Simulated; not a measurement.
## Bands by layer and vacuum level of trilayer T-CdBr2

How far below the vacuum do the levels of trilayer T-CdBr2 lie, and where along the normal do they sit? Spin–orbit coupling is left out of the bands unless a step names it.

Program: an electronic-structure code. Level of theory: DFT, LDA, plane-wave PAW, default files, scalar-relativistic, in the first sound run; inputs show where later runs differ. Results are calculated unless marked as measured.

The database entry behind the starting cell has ideal inner coordinates that were not refined, so it need not match the best structure at ambient conditions.

## Step 1: The structure

The structure is trigonal, space group R-3m (No. 166). Conventional cell: a = 3.950 Å, b = 3.950 Å, c = 18.670 Å, α = 90.00°, β = 90.00°, γ = 120.00°. Nearest to Cd lie 6 Br at 2.76 Å. Nearest to Br lie 3 Cd at 2.76 Å. Farther neighbours and most contacts between anions are not listed.

## Step 2: The crystal that the slab is cut from

The crystal itself, as given and without relaxation, is the reference for what the surface changes.

Contents of input.yaml:

```yaml
crystal:
  lattice:
    - [1.975, 1.1402667816, 6.2233333333]
    - [-1.975, 1.1402667816, 6.2233333333]
    - [0.0, -2.2805335633, 6.2233333333]
  atoms:
    - { symbol: Cd, position: [0.0, 0.0, 0.0] }
    - { symbol: Br, position: [0.75, 0.75, 0.75] }
    - { symbol: Br, position: [0.25, 0.25, 0.25] }
kpoints:
  mp_grid: { grid: [8, 8, 8] }
scf:
  occupations: { method: fermi_dirac, width: 0.02 }
  n_extra_bands: 12
hamiltonian:
  xc: lda
  pseudopotentials: { kind: paw }
output:
  forces: true
  stress: true
  efg: { contact_densities: true }
  dos:
    projected: true
    de: 0.05
    e_range: [-30, 12]
    nscf_kmesh: { grid: [12, 12, 12] }
```

The run is started by

```sh
$ dft run input.yaml --threads 4 --pin off --max-ram 12288MiB --backend cpu --events-out ev --progress --plain --runs-dir out
```

Numbers of over 12 decimals in the logs are rounded to 6 here.

Log:

```text
basis.fft_grid_basis auto: the FFT boxes are laid along the combinations [[1, 0, -1], [0, 1, -1], [0, 0, 1]] of the cell's own vectors, 3.950, 3.950 and 6.628 Å long. The dense box has 27×27×45 points. Along the cell's own vectors, as sized, it would have 45×45×45, 2.78 times as many. Of the 12 symmetry operations that the crystal satisfies within crystal.symmetry.tolerance (time reversal apart; of a slab, those that [...]
scf.n_extra_bands = 12 over 17 filled bands (N_el = 34.0): the run solves 29 bands
Cd: output.efg is read without spin–orbit coupling, which moves field gradients at and beside such atoms by some per cent and up to a factor of two; PAW files take it under magnetization.noncollinear and magnetization.spin_orbit
Engine: dft, x86_64-unknown-linux-gnu
Pseudopotentials: kind: paw
Pseudopotential: Cd, paw, valence charge 20, recommended cutoff 420 eV (normal), Cd.paw
Pseudopotential: Br, paw, valence charge 7, recommended cutoff 420 eV (normal), Br.paw
Functional definition: SPW92
  exchange = slater_x
  correlation = pw_c
Crystal: 3 atoms, lattice volume = 84.091 Å³
Basis set: ecut = 420 eV, 1671 PW (Γ), FFT grids on a1−a3, a2−a3, a3
Bands: 29, of which v1, the nominal top of the filled ones, is band 17 counted from 1 (16 counted from 0)
Symmetry: 12 space group operations
Space group: R-3m (ITA 166), of the structure as read, at distance tolerance 4.4e-5 Å
k-points: 65 of 512
Non-local potential: Cd, projectors of the file, l = 0: 3, l = 1: 2, l = 2: 2, l = 3: 1
Non-local potential: Br, projectors of the file, l = 0: 2, l = 1: 2, l = 2: 2
PAW form: soft (Blöchl's): semilocal exchange-correlation on the pseudo side does not see the compensation charge
PAW frozen core: Cd, regenerated for the run's functional, and the local potential with it (the file was generated under x = pbe(κ = 0.804, μ = 0.219515), c = pbe(β = 0.066725))
PAW frozen core: Br, regenerated for the run's functional, and the local potential with it (the file was generated under x = pbe(κ = 0.804, μ = 0.219515), c = pbe(β = 0.066725))
PAW one-centre angular grid: Cd, 590 points (default); XC on 64 Gauss nodes
PAW one-centre angular grid: Br, 110 points (default); XC on 64 Gauss nodes
Initial density: superposition of atomic densities (neutral atoms: chi_scale 0, normalization atom), corrected by the library's trained network
Initial wavefunctions: pseudopotential atomic-orbital guess
Functional: x = slater, c = lda
SCF iter   1: F=—  HF=-13508.065928 eV  |F-HF|=—  |Δ(HF+E_count)|=         —  Δρ=6.61e-3  dr2=2.57e-2  ethr=1.77e-3  ⟨swp⟩=6.4  Hψ=9117  notcnv=0  defer=73
preconditioner: auto → Resta (q_TF=auto, 2.346 Å⁻¹)  ε∞=2.7  [insulator: Δε(μ)=2.526 eV  Ē_g=15.703 eV  σ=0.020 eV  W_gap=1.00  n_scr=22 (ndim 8)  ℏωp=20.6 eV  f_vac=0.079  D(μ)=0.00/eV (n_scr^D=0)  ε∞_Penn≈2.7]
SCF iter   2: F=—  HF=-13508.059253 eV  |F-HF|=—  |Δ(HF+E_count)|=   6.68e-3  Δρ=2.65e-3  dr2=4.20e-3  ethr=7.57e-5  ⟨swp⟩=2.0  Hψ=3575  notcnv=0  defer=320
SCF iter   3: F=—  HF=-13508.058399 eV  |F-HF|=—  |Δ(HF+E_count)|=   8.54e-4  Δρ=9.05e-4  dr2=4.50e-4  ethr=1.23e-5  ⟨swp⟩=1.3  Hψ=1633  notcnv=0  defer=323
SCF iter   4: F=—  HF=-13508.058336 eV  |F-HF|=—  |Δ(HF+E_count)|=   6.26e-5  Δρ=1.55e-4  dr2=1.66e-5  ethr=1.32e-6  ⟨swp⟩=2.6  Hψ=2474  notcnv=0  defer=323
SCF iter   5: F=—  HF=-13508.058326 eV  |F-HF|=—  |Δ(HF+E_count)|=   9.53e-6  Δρ=3.21e-5  dr2=8.41e-7  ethr=4.89e-8  ⟨swp⟩=2.3  Hψ=2296  notcnv=0  defer=323
SCF iter   6: F=-13508.058327 eV  HF=-13508.058327 eV  |F-HF|=1.17e-8  |Δ(HF+E_count)|=   5.56e-7  Δρ=6.30e-6  dr2=4.94e-8  ethr=2.94e-10  ⟨swp⟩=10.8  Hψ=9959  notcnv=0
SCF 1 converged in 6 iterations: F = -13508.058327 eV  dr2 = 4.94e-8
  greatest PAW one-centre occupation: 1.000 electrons in one spin orbital (limit 2), on the Cd atom at site 0 (counted from 0), in its partial waves of l = 0
NSCF: frozen V_eff on 189 k-points
SCF converged after 6 iterations
Free energy (F): -13508.058327 eV
Harris-Foulkes:  -13508.058327 eV  (|F-HF|=1.17e-8)
Internal energy: -13508.058327 eV  (E = F + TS)
E sigma→0 (E₀):  -13508.058327 eV
Fermi energy:    5.639493 eV
--- Per-component energies (eV) ---
  E_band       = -566.218936
  E_kinetic    = 772.319925
  E_local      = -5138.805009  (includes V_loc(G=0)·N_el)
  E_nonlocal   = 185.956789
  E_hartree    = 2306.120496
  E_xc         = -696.947414
  E_vxc        = -429.827390  (∫ρ·V_xc dr)
  E_paw        = -8270.416615  (= ΣΔE_a)
  E_vpaw       = -568.107167  (= ΣTr[D̂ρ^β])
  E_aug_tail   = 0.000010  (compensation charges beyond the density's cutoff)
  E_ewald      = -2667.466100
  E_core_change = 1.179591  (= ΣΔE_core)
  E_smearing   = -0.000000  (= −TS)
  E_closure    = 0.000000  (closes the sum)
  Σ components = -13508.058327   (vs F -13508.058327, Δ=0.00e0)
--- Forces (eV/Å), atoms counted from 1 ---
  atom   1  Cd     0.00000000     0.00000000     0.00000000
  atom   2  Br    -0.00000000     0.00000000    -0.16113545
  atom   3  Br     0.00000000    -0.00000000     0.16113545
  max |Σ_I F_I| component: 9.25e-18 eV/Å
--- Stress (GPa, compression-positive) ---
       -1.392039       0.000000       0.000000
        0.000000      -1.392039      -0.000000
        0.000000      -0.000000      -1.339037
  P = ⅓ Tr σ = -1.3744 GPa (-13.744 kbar)
--- PAW observables at the nuclei: V_zz in 10²¹ V/m², potentials from the cell's mean, atoms counted from 1 ---
  atom   1  Cd V_zz =    +0.732894   η = 0.0000   by run symmetry: allowed
            electrostatic potential = -7703.035195 V   contact ρ = 1031695.877237 e/Å³
  atom   2  Br V_zz =    -4.604787   η = 0.0000   by run symmetry: allowed
            electrostatic potential = -4907.944595 V   contact ρ = 291869.735186 e/Å³
  atom   3  Br V_zz =    -4.604787   η = 0.0000   by run symmetry: allowed
            electrostatic potential = -4907.944595 V   contact ρ = 291869.735186 e/Å³
--- Band table (eV; the first three rows and the last of 65) ---
  k-point 0: bands = [... 13 lower, 3.8274, 4.1118, 4.1497, 4.1497, 6.8897, 9.3720, 12.1331, 12.1331, ... 8 higher]
  k-point 1: bands = [... 13 lower, 3.6387, 3.6795, 4.1103, 4.1516, 7.5712, 9.9665, 11.4103, 12.4061, ... 8 higher]
  k-point 2: bands = [... 13 lower, 2.7769, 3.3383, 4.0038, 4.0240, 8.4080, 10.3991, 11.7094, 12.9248, ... 8 higher]
  k-point 64: bands = [... 13 lower, 3.6806, 3.6806, 4.2904, 4.2904, 8.3092, 9.4056, 12.4001, 12.4001, ... 8 higher]
```

It took 5.3 s on 4 threads of AMD EPYC 9R14 (Zen 4), shared host; peak memory 0.55 GiB; 16 s of CPU time.

Numbers from this step:

* free energy: -13508.0583 eV
* Fermi energy: 5.639 eV
* symmetry operations: 12
* pressure: -1.374 GPa
* gap on the k-mesh: 2.558 eV
* zero of energy: valence-band maximum
* share of occupied states in no projected shell: 0.0082 of the occupied states in the window

Recipe: projected DOS times atomic cross section and asymmetry factor (unpolarised light, 54.7° from the beam), occupied states only, Fermi edge at 300 K, a Lorentzian width of 0.2 eV growing by 0.08 eV per eV of binding energy, and a resolution of 0.15 eV. Curves are cut 10 eV under the photon energy, above any shell that the free atom's threshold puts out of reach, or at the lower edge of the window: 11.2 eV at 21.2 eV, 15.5 eV at 100 eV, 15.5 eV at 1486.7 eV, 15.5 eV at 8047.8 eV and 15.5 eV at 9251.7 eV. Matrix elements of the solid and inelastic losses aren't modelled, nor non-dipole terms, which matter above 3 keV.

How the area divides among the shells (%):

| shell | 21.2 eV | 100 eV | 1486.7 eV | 8047.8 eV | 9251.7 eV |
| --- | --- | --- | --- | --- | --- |
| Cd 5s | 0.0 | 1.0 | 0.7 | 2.8 | 3.2 |
| Cd 4d | 21.4 | 57.0 | 63.3 | 28.0 | 24.9 |
| Br 4s | 0.0 | 18.5 | 12.0 | 40.1 | 43.6 |
| Br 4p | 78.5 | 23.5 | 23.9 | 28.9 | 28.2 |

Cross sections used, in Mb an electron:

| shell | 21.2 eV | 100 eV | 1486.7 eV | 8047.8 eV | 9251.7 eV |
| --- | --- | --- | --- | --- | --- |
| Cd 5s | 0.0084 | 0.020 | 3.6e-4 | 1.4e-5 | 1.0e-5 |
| Cd 4d | 0.96 | 0.086 | 0.0026 | 1.1e-5 | 6.4e-6 |
| Br 4s | - | 0.072 | 0.0013 | 3.9e-5 | 2.9e-5 |
| Br 4p | 3.2 | 0.032 | 8.7e-4 | 9.9e-6 | 6.5e-6 |

## Step 3: Relaxing the atoms

System of this step: CdBr2. The cell holds 9 atoms: 6 Br and 3 Cd. Cell: a = 3.950 Å, b = 3.950 Å, c = 30.558 Å, α = 90.0°, β = 90.0°, γ = 120.0°. It derives from CdBr2. How the cell was made: sheets cut from a layered crystal; 3 sheets. Regions: L1, 1 atom (1 Br); L2, 1 atom (1 Cd); L3, 1 atom (1 Br); mid, 1 atom (1 Cd); rest, 5 atoms (4 Br and 1 Cd). Vacuum lies along c.

The cut or typed positions aren't at rest, and spectra shift with geometry, so the relaxation comes first. A dispersion term is on, which sets the spacing of the sheets. Its parameters are those fitted for PBE, a rough choice beside LDA, which binds strongly by itself.

Contents of input.yaml:

```yaml
crystal:
  lattice:
    - [3.95, 0.0, 0.0]
    - [-1.975, 3.420800345, 0.0]
    - [0.0, 0.0, 30.5583333332]
  atoms:
    - { symbol: Br, position: [0.666666667, 0.333333333, 0.754567767] }
    - { symbol: Cd, position: [0.0, 0.0, 0.703654213] }
    - { symbol: Br, position: [0.333333333, 0.666666667, 0.65274066] }
    - { symbol: Br, position: [0.0, 0.0, 0.550913553] }
    - { symbol: Cd, position: [0.333333333, 0.666666667, 0.5] }
    - { symbol: Br, position: [0.666666667, 0.333333333, 0.449086447] }
    - { symbol: Br, position: [0.333333333, 0.666666667, 0.34725934] }
    - { symbol: Cd, position: [0.666666667, 0.333333333, 0.296345787] }
    - { symbol: Br, position: [0.0, 0.0, 0.245432233] }
kpoints:
  mp_grid: { grid: [6, 6, 1] }
scf:
  occupations: { method: fermi_dirac, width: 0.02 }
  n_extra_bands: 9
hamiltonian:
  xc: lda
  pseudopotentials: { kind: paw }
  dispersion: d3bj
output:
  forces: true
  write_potential: true
  volumetric_format: []
relax:
  f_tol: 0.03
  max_steps: 45
```

Log:

```text
Warning: the engine holds no damping parameters fitted to this dispersion correction and functional, so the run takes those fitted to pbe (hamiltonian.dispersion, under Limitations)
[...]
Crystal: 9 atoms, lattice volume = 412.909 Å³
Basis set: ecut = 420 eV, 8179 PW (Γ)
Bands: 60, of which v1, the nominal top of the filled ones, is band 51 counted from 1 (50 counted from 0)
Symmetry: 12 space group operations
[...]
k-points: 7 of 36
[...]
SCF iter   1: F=—  HF=-40526.432100 eV  |F-HF|=—  |Δ(HF+E_count)|=         —  Δρ=5.13e-3  dr2=7.81e-2  ethr=1.77e-3  ⟨swp⟩=15.6  Hψ=2333  notcnv=0  defer=1
[...]
SCF iter   6: F=-40526.414068 eV  HF=-40526.414068 eV  |F-HF|=6.93e-7  |Δ(HF+E_count)|=   1.19e-6  Δρ=8.14e-6  dr2=8.73e-7  ethr=3.40e-9  ⟨swp⟩=9.1  Hψ=3536  notcnv=0
SCF 1 converged in 6 iterations: F = -40526.414068 eV  dr2 = 8.73e-7
[...]
relax step   1: F+E_penalty+E_count = -40526.41406764 eV  Δ(F+E_penalty+E_count) = +0.000e0 eV  max|allowed force component| = 2.756e-1 eV/Å  Δτ_max = 0.0000 Å  (6 SCF iters, dr2 threshold 2.25e-5 eV, accepted)
[...]
iter 1 solved again at ethr=4.12e-5 eV; its pass at ethr=3.10e-3 eV (dr2=4.20e-2 eV) is discarded
[...]
SCF iter   5: F=-40526.464111 eV  HF=-40526.464113 eV  |F-HF|=2.23e-6  |Δ(HF+E_count)|=   9.88e-7  Δρ=2.68e-5  dr2=4.66e-6  ethr=4.66e-9  ⟨swp⟩=12.0  Hψ=4268  notcnv=0
SCF 2 converged in 5 iterations: F = -40526.464111 eV  dr2 = 4.66e-6
[...]
relax step   2: F+E_penalty+E_count = -40526.46411057 eV  Δ(F+E_penalty+E_count) = -5.004e-2 eV  max|allowed force component| = 2.271e-1 eV/Å  Δτ_max = 0.1928 Å  (5 SCF iters, dr2 threshold 4.75e-6 eV, accepted)
SCF iter   1: F=—  HF=-40526.535935 eV  |F-HF|=—  |Δ(HF+E_count)|=         —  Δρ=4.17e-3  dr2=5.98e-2  ethr=6.33e-4  ⟨swp⟩=7.9  Hψ=1452  notcnv=0  defer=11
[...]
SCF iter   6: F=-40526.519840 eV  HF=-40526.519840 eV  |F-HF|=1.40e-8  |Δ(HF+E_count)|=   1.06e-6  Δρ=1.17e-5  dr2=4.25e-7  ethr=3.16e-9  ⟨swp⟩=12.0  Hψ=4056  notcnv=0
SCF 3 converged in 6 iterations: F = -40526.519840 eV  dr2 = 4.25e-7
  Residual-converged pass: ⟨swp⟩=1.0  Hψ=448  notcnv=0  max |occ|·‖R‖ = 7.0e-9 eV (tolerance 1.0e-8 eV)  dr2=4.25e-7  dr2_onsite=1.37e-8  max |Δocc| = 0.0e0
relax step   3: F+E_penalty+E_count = -40526.51983957 eV  Δ(F+E_penalty+E_count) = -5.573e-2 eV  max|allowed force component| = 5.575e-2 eV/Å  Δτ_max = 0.1939 Å  (6 SCF iters, dr2 threshold 3.22e-6 eV, accepted)
[...]
relax step   4: F+E_penalty+E_count = -40526.53767642 eV  Δ(F+E_penalty+E_count) = -1.784e-2 eV  max|allowed force component| = 4.992e-2 eV/Å  Δτ_max = 0.1925 Å  (7 SCF iters, accepted)
SCF iter   1: F=—  HF=-40526.538124 eV  |F-HF|=—  |Δ(HF+E_count)|=         —  Δρ=2.88e-4  dr2=3.69e-4  ethr=2.73e-6  ⟨swp⟩=4.3  Hψ=1054  notcnv=0  defer=18
[...]
SCF iter   5: F=-40526.538312 eV  HF=-40526.538312 eV  |F-HF|=4.14e-9  |Δ(HF+E_count)|=   4.15e-9  Δρ=1.61e-6  dr2=1.10e-8  ethr=9.80e-11  ⟨swp⟩=10.0  Hψ=3147  notcnv=0
SCF 5 converged in 5 iterations: F = -40526.538312 eV  dr2 = 1.10e-8
relax step   5: F+E_penalty+E_count = -40526.53831216 eV  Δ(F+E_penalty+E_count) = -6.357e-4 eV  max|allowed force component| = 6.531e-3 eV/Å  Δτ_max = 0.0127 Å  (5 SCF iters, accepted)
NSCF: frozen V_eff on 7 k-points
the band table was solved once a step of the walk had ended and its energy, with any forces and stress, was formed, with the checks that follow a solve (2107 applications of the Hamiltonian). They found nothing against the state; the energy, forces and stress were not computed again (output.eigenvalues in the input reference)
WARN: The output density's exchange-correlation potential varies sharply where the density is thin. Do not read a vacuum level from v_tot or v_xc, or from such a field of the output density. On a cell that repeats whose density bears no net charge and no dipole along the vacuum's axis use v_es (v_loc + v_h of the components); under efield.dipole_correction with no amplitude use v_es + v_field, which holds any externa [...]
SCF converged after 5 iterations
Free energy (F): -40526.538312 eV
[...]
Internal energy: -40526.538312 eV  (E = F + TS)
E sigma→0 (E₀):  -40526.538312 eV
Fermi energy:    1.312276 eV
[...]
--- Forces (eV/Å), atoms counted from 1 ---
  atom   1  Br     0.00000000     0.00000000     0.00368030
  atom   2  Cd    -0.00000000     0.00000000    -0.00653130
  atom   3  Br     0.00000000    -0.00000000     0.00495888
  atom   4  Br    -0.00000000     0.00000000     0.00115385
  atom   5  Cd     0.00000000     0.00000000     0.00000000
  atom   6  Br    -0.00000000    -0.00000000    -0.00115385
  atom   7  Br     0.00000000     0.00000000    -0.00495888
  atom   8  Cd     0.00000000    -0.00000000     0.00653130
  atom   9  Br     0.00000000    -0.00000000    -0.00368030
  max |Σ_I F_I| component: 3.67e-17 eV/Å
--- Band table (eV; the first three rows and the last of 7) ---
  k-point 0: bands = [... 47 lower, -0.2745, -0.2745, -0.2110, -0.2110, 2.6462, 3.2008, 3.8681, 4.7739, ... 5 higher]
  k-point 1: bands = [... 47 lower, -0.4557, -0.2968, -0.1935, -0.1641, 3.5985, 3.8426, 4.1280, 5.5325, ... 5 higher]
  k-point 2: bands = [... 47 lower, -0.5654, -0.3555, -0.1960, -0.1303, 3.5990, 3.8408, 4.0684, 5.4857, ... 5 higher]
  k-point 6: bands = [... 47 lower, -0.7433, -0.6029, -0.5216, -0.5216, 4.3224, 4.3224, 4.3450, 6.8221, ... 5 higher]
--- Relaxed structure (5 steps of the walk, 5 accepted, 0 SCFs on fresh bases) ---
  F+E_penalty+E_count = -40526.53831216 eV   max|allowed force component| = 6.531e-3 eV/Å
  atoms:
    - { symbol: Br, position: [0.666667, 0.333333, 0.737539] }
    - { symbol: Cd, position: [-8.885974557806923e-18, 0, 0.688136] }
    - { symbol: Br, position: [0.333333, 0.666667, 0.638963] }
    - { symbol: Br, position: [-1.0327024669077588e-18, 0, 0.549110] }
    - { symbol: Cd, position: [0.333333, 0.666667, 0.500000] }
    - { symbol: Br, position: [0.666667, 0.333333, 0.450890] }
    - { symbol: Br, position: [0.333333, 0.666667, 0.361037] }
    - { symbol: Cd, position: [0.666667, 0.333333, 0.311864] }
    - { symbol: Br, position: [9.750402716413654e-18, 0, 0.262461] }
```

Wall time 8.5 s (4 threads); peak memory 0.91 GiB.

Relaxation path:

| step | energy less that of the first step (eV) | largest force component (eV/Å) |
| --- | --- | --- |
| 1 | 0.0000 | 0.2756 |
| 2 | -0.0500 | 0.2271 |
| 3 | -0.1058 | 0.0557 |
| 4 | -0.1236 | 0.0499 |
| 5 | -0.1242 | 0.0065 |

The run keeps the 12 symmetry operations that it works with, so distortions that break them were not tested.

The atoms that moved most (Å):

| atom | dx | dy | dz | length |
| --- | --- | --- | --- | --- |
| Br1 | 0.000 | 0.000 | -0.520 | 0.520 |
| Br9 | 0.000 | 0.000 | 0.520 | 0.520 |
| Cd2 | 0.000 | 0.000 | -0.474 | 0.474 |
| Cd8 | 0.000 | 0.000 | 0.474 | 0.474 |
| Br3 | 0.000 | 0.000 | -0.421 | 0.421 |
| Br7 | 0.000 | 0.000 | 0.421 | 0.421 |
| Br4 | 0.000 | 0.000 | -0.055 | 0.055 |
| Br6 | 0.000 | 0.000 | 0.055 | 0.055 |

Final coordinates:

```cif
data_structure
_symmetry_space_group_name_H-M 'P 1'
_symmetry_Int_Tables_number 1
_cell_length_a 3.9500
_cell_length_b 3.9500
_cell_length_c 30.5583
_cell_angle_alpha 90.000
_cell_angle_beta 90.000
_cell_angle_gamma 120.000
_cell_volume 412.91
loop_
_atom_site_label
_atom_site_type_symbol
_atom_site_fract_x
_atom_site_fract_y
_atom_site_fract_z
_atom_site_occupancy
Br1 Br 0.66667 0.33333 0.73754 1
Cd2 Cd 0.00000 0.00000 0.68814 1
Br3 Br 0.33333 0.66667 0.63896 1
Br4 Br 0.00000 0.00000 0.54911 1
Cd5 Cd 0.33333 0.66667 0.50000 1
Br6 Br 0.66667 0.33333 0.45089 1
Br7 Br 0.33333 0.66667 0.36104 1
Cd8 Cd 0.66667 0.33333 0.31186 1
Br9 Br 0.00000 0.00000 0.26246 1
```

Numbers from this step:

* free energy: -40526.5383 eV
* Fermi energy: 1.312 eV
* gap on the k-mesh: 2.705 eV
* ionisation potential, upper face: 7.147 eV
* upper vacuum level less the lowest empty level (Kohn–Sham affinity): 4.442 eV
* ionisation potential, lower face: 7.147 eV

Moves this large partly reflect the lattice, which isn't this functional's own: the parent crystal stands at -1.4 GPa.

(Continued in part 2 of 3.)

[Logs are printed without paths, hosts, clocks, repeated set-up lines and the standing remarks that a program may print on its own settings, such as how far it seeks lower states.]

[Hosts, paths, dates, database ids (printed as entryN), source tags and the programs' standing remarks are cut or masked in the printed files.]

[Maps of the electrostatic potential energy from the program leave out the sawtooth potential of an applied field or a dipole correction, so their vacuum need not be flat; work functions include it.]
